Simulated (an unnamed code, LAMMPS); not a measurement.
# Settings and their price: free surface of aqueous Ca2+ and SO4 2-, 6.5 mol of salt per kg of water at 360 K (189 atoms)

The cell holds 189 atoms: 75 O, 6 S, 102 H and 6 Ca. Its edges and angles: a = 10.669 Å, b = 10.669 Å, c = 25.709 Å, α = 90.0°, β = 90.0°, γ = 90.0°. 51 H2O, 6 Ca2+, 6 SO4 2- placed at random, at 1.85 g/cm³, as a film with 12 Å of vacuum; overlaps pushed apart, then 10 ps at 400 K with divalent ions of Li, Roberts, Chakravorty and Merz (J. Chem. Theory Comput. 9, 2733 (2013)); MMFF94 bonds, angles, torsions, charges and radii (Halgren, J. Comput. Chem. 17, 490 (1996)) in harmonic and 12-6 forms; SPC/E water (Berendsen, Grigera and Straatsma, J. Phys. Chem. 91, 6269 (1987)); charges of ions scaled by 0.85. Snapshot after 20 ps at 360 K and fixed volume. Vacuum lies along c.

Geometry: as in the input.

Reference run: Kohn-Sham DFT, PBE+D4, PAW (set soft_2), plane waves (unnamed code), cutoff 420 eV, Γ point, fixed occupations.

```
r.m.s. force component                           : 0.9827 eV/Å
gap (highest filled to lowest empty level) : 4.102 eV
SCF cycles                                       : 9
time                                             : 14 s on 8 threads of AMD EPYC 9R45, shared host
```

**Question.** The same geometry is run again with each of these changes. How far do the results move, and how long does each run take?
- functional r2SCAN+D4 (500 eV)
- k-mesh 2×2×1
- functional PBEsol+D4
- support functions low
- scf.convergence.dr2_threshold = 1e-11 and scf.mixing.preconditioner = "kerker"

Each row is set against the plane-wave reference (Kohn-Sham DFT, PBE+D4, PAW (set soft_2), plane waves; r.m.s. force component 0.983 eV/Å). Energies are set beside the reference only for runs with its functional, potentials and electron count. Times are for 8 threads of AMD EPYC 9R45, shared host. The reference's time includes grids, which some other runs skip.

```csv
run,"Δ force, r.m.s. (meV/Å)",share of r.m.s. force (%),Δ energy (meV/atom),Δ gap (eV),cycles,time,host memory (GiB)
reference,-,-,-,-,9,14 s,4.1
functional r2SCAN+D4 (500 eV),276,28.1,-,0.841,9,23 s,8.3
k-mesh 2×2×1,2.71,0.276,-0.283,0.0019,9,50 s,12
functional PBEsol+D4,108,11.0,-,0.0793,9,12 s,4.1
support functions low,11.4,1.16,-5.78,6.0e-4,13,40 s,5.6
scf.convergence.dr2_threshold = 1e-11 and scf.mixing.preconditioner = "kerker",0.006,6.0e-4,0,0,67,38 s,4.1
```

Among the changes of functional, dispersion, potentials or spin set against this reference, functional r2SCAN+D4 (500 eV) moves the forces most, by 276 meV/Å r.m.s. (28 %). Among numerical settings the force difference runs from 0.006 meV/Å (scf.convergence.dr2_threshold = 1e-11 and scf.mixing.preconditioner = "kerker") to 11 meV/Å (support functions low). At 189 atoms the run with support functions low takes roughly 3.0 times the time of plane waves (whose run also made extra analyses, so the like-for-like ratio is larger), in 13 SCF cycles against 9. Differences between support functions and plane waves include what basis error the plane-wave run still has. 

[Logs are printed without paths, hosts, clocks, repeated set-up lines and the standing remarks that a program may print on its own settings, such as how far it seeks lower states.]

[Hosts, paths, dates, database ids (printed as entryN), source tags and the programs' standing remarks are cut or masked in the printed files.]

[The MMFF94 radii named for the starting cell were scaled by 0.96; in molecules described by MMFF94, hydrogen bound to N, O or S took a small fixed 12-6 site in their place.]
